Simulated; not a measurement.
Rows from a G0W0 calculation on ZrO2 (P2_1/c) (G0W0 on LDA, plane waves, PAW; 4×4×4 mesh, 1916 empty bands, screening to 330 eV, hard PAW files), in eV. Spin-orbit coupling is left out.

| row | k | band | start | Σx | Σc at the solution | Vxc |
| --- | --- | --- | --- | --- | --- | --- |
| A | Γ | v1 | 10.069 | -25.641 | 4.065 | -20.716 |
| B | (-0.500, 0.000, 0.000) | v1 | 9.995 | -25.515 | 4.056 | -20.603 |
| C | (-0.500, 0.000, 0.000) | c1 | 13.625 | -10.993 | -5.238 | -17.180 |
| D | Γ | c1 | 13.981 | -10.084 | -5.434 | -16.482 |
| E | (-0.500, 0.000, 0.000) | c2 | 14.521 | -11.310 | -5.606 | -17.925 |
| F | Γ | c2 | 14.362 | -10.915 | -5.838 | -17.821 |

Give the quasiparticle energies and the shift of each level.

The quasiparticle equation reads E = start + Σx + Σc(E) − Vxc.

| row | E (eV) | shift (eV) |
| --- | --- | --- |
| A | 9.210 | −0.859 |
| B | 9.139 | −0.856 |
| C | 14.573 | +0.948 |
| D | 14.945 | +0.964 |
| E | 15.531 | +1.009 |
| F | 15.430 | +1.068 |

The gap over the computed points goes from 3.56 eV to 5.36 eV.

Limits: not at the basis limit; no spin-orbit coupling.

Wall times in the study that this comes from, which may hold more runs than are used here (ZrO2, 12 atoms), all on 1 × NVIDIA GB200 with 32 threads of Arm Neoverse V2, shared host:

| run | level | k-mesh | cutoff | empty bands | screening cutoff | frequencies | wall time |
| --- | --- | --- | --- | --- | --- | --- | --- |
| SCF and bands | LDA | 4×4×4 | 420 eV | – | – | – | 1.9 s |
| G0W0 | LDA | 4×4×4 | 930 eV | 473 | 130 eV | contour deformation | 38 s |
| G0W0 | LDA | 4×4×4 | 930 eV | 972 | 210 eV | contour deformation | 100 s |
| G0W0 | LDA | 4×4×4 | 930 eV | 1916 | 330 eV | contour deformation | 5 min |
| G0W0 | LDA | 6×6×6 | 930 eV | 473 | 130 eV | contour deformation | 5.5 min |
| SCF and bands | HSE06 | 4×4×4 | 420 eV | – | – | – | 9.4 s |
| G0W0 | HSE06 | 4×4×4 | 930 eV | 972 | 210 eV | contour deformation | 6.4 min |
| SCF and bands | LDA, spin-orbit | 4×4×4 | 420 eV | – | – | – | 2 s |
| SCF and bands | HSE06, spin-orbit | 4×4×4 | 420 eV | – | – | – | 40 s |
| G0W0 | PBE0 | 4×4×4 | 930 eV | 972 | 210 eV | contour deformation | 6.4 min |

[Runs of the session that timed out or met a known fault of the program may be left out.]

[Cells called generated may have been cut or substituted from an entry of the Crystallography Open Database or the Materials Project.]

[Hosts, paths, dates, database ids (printed as entryN), source tags and the programs' standing remarks are cut or masked in the printed files.]
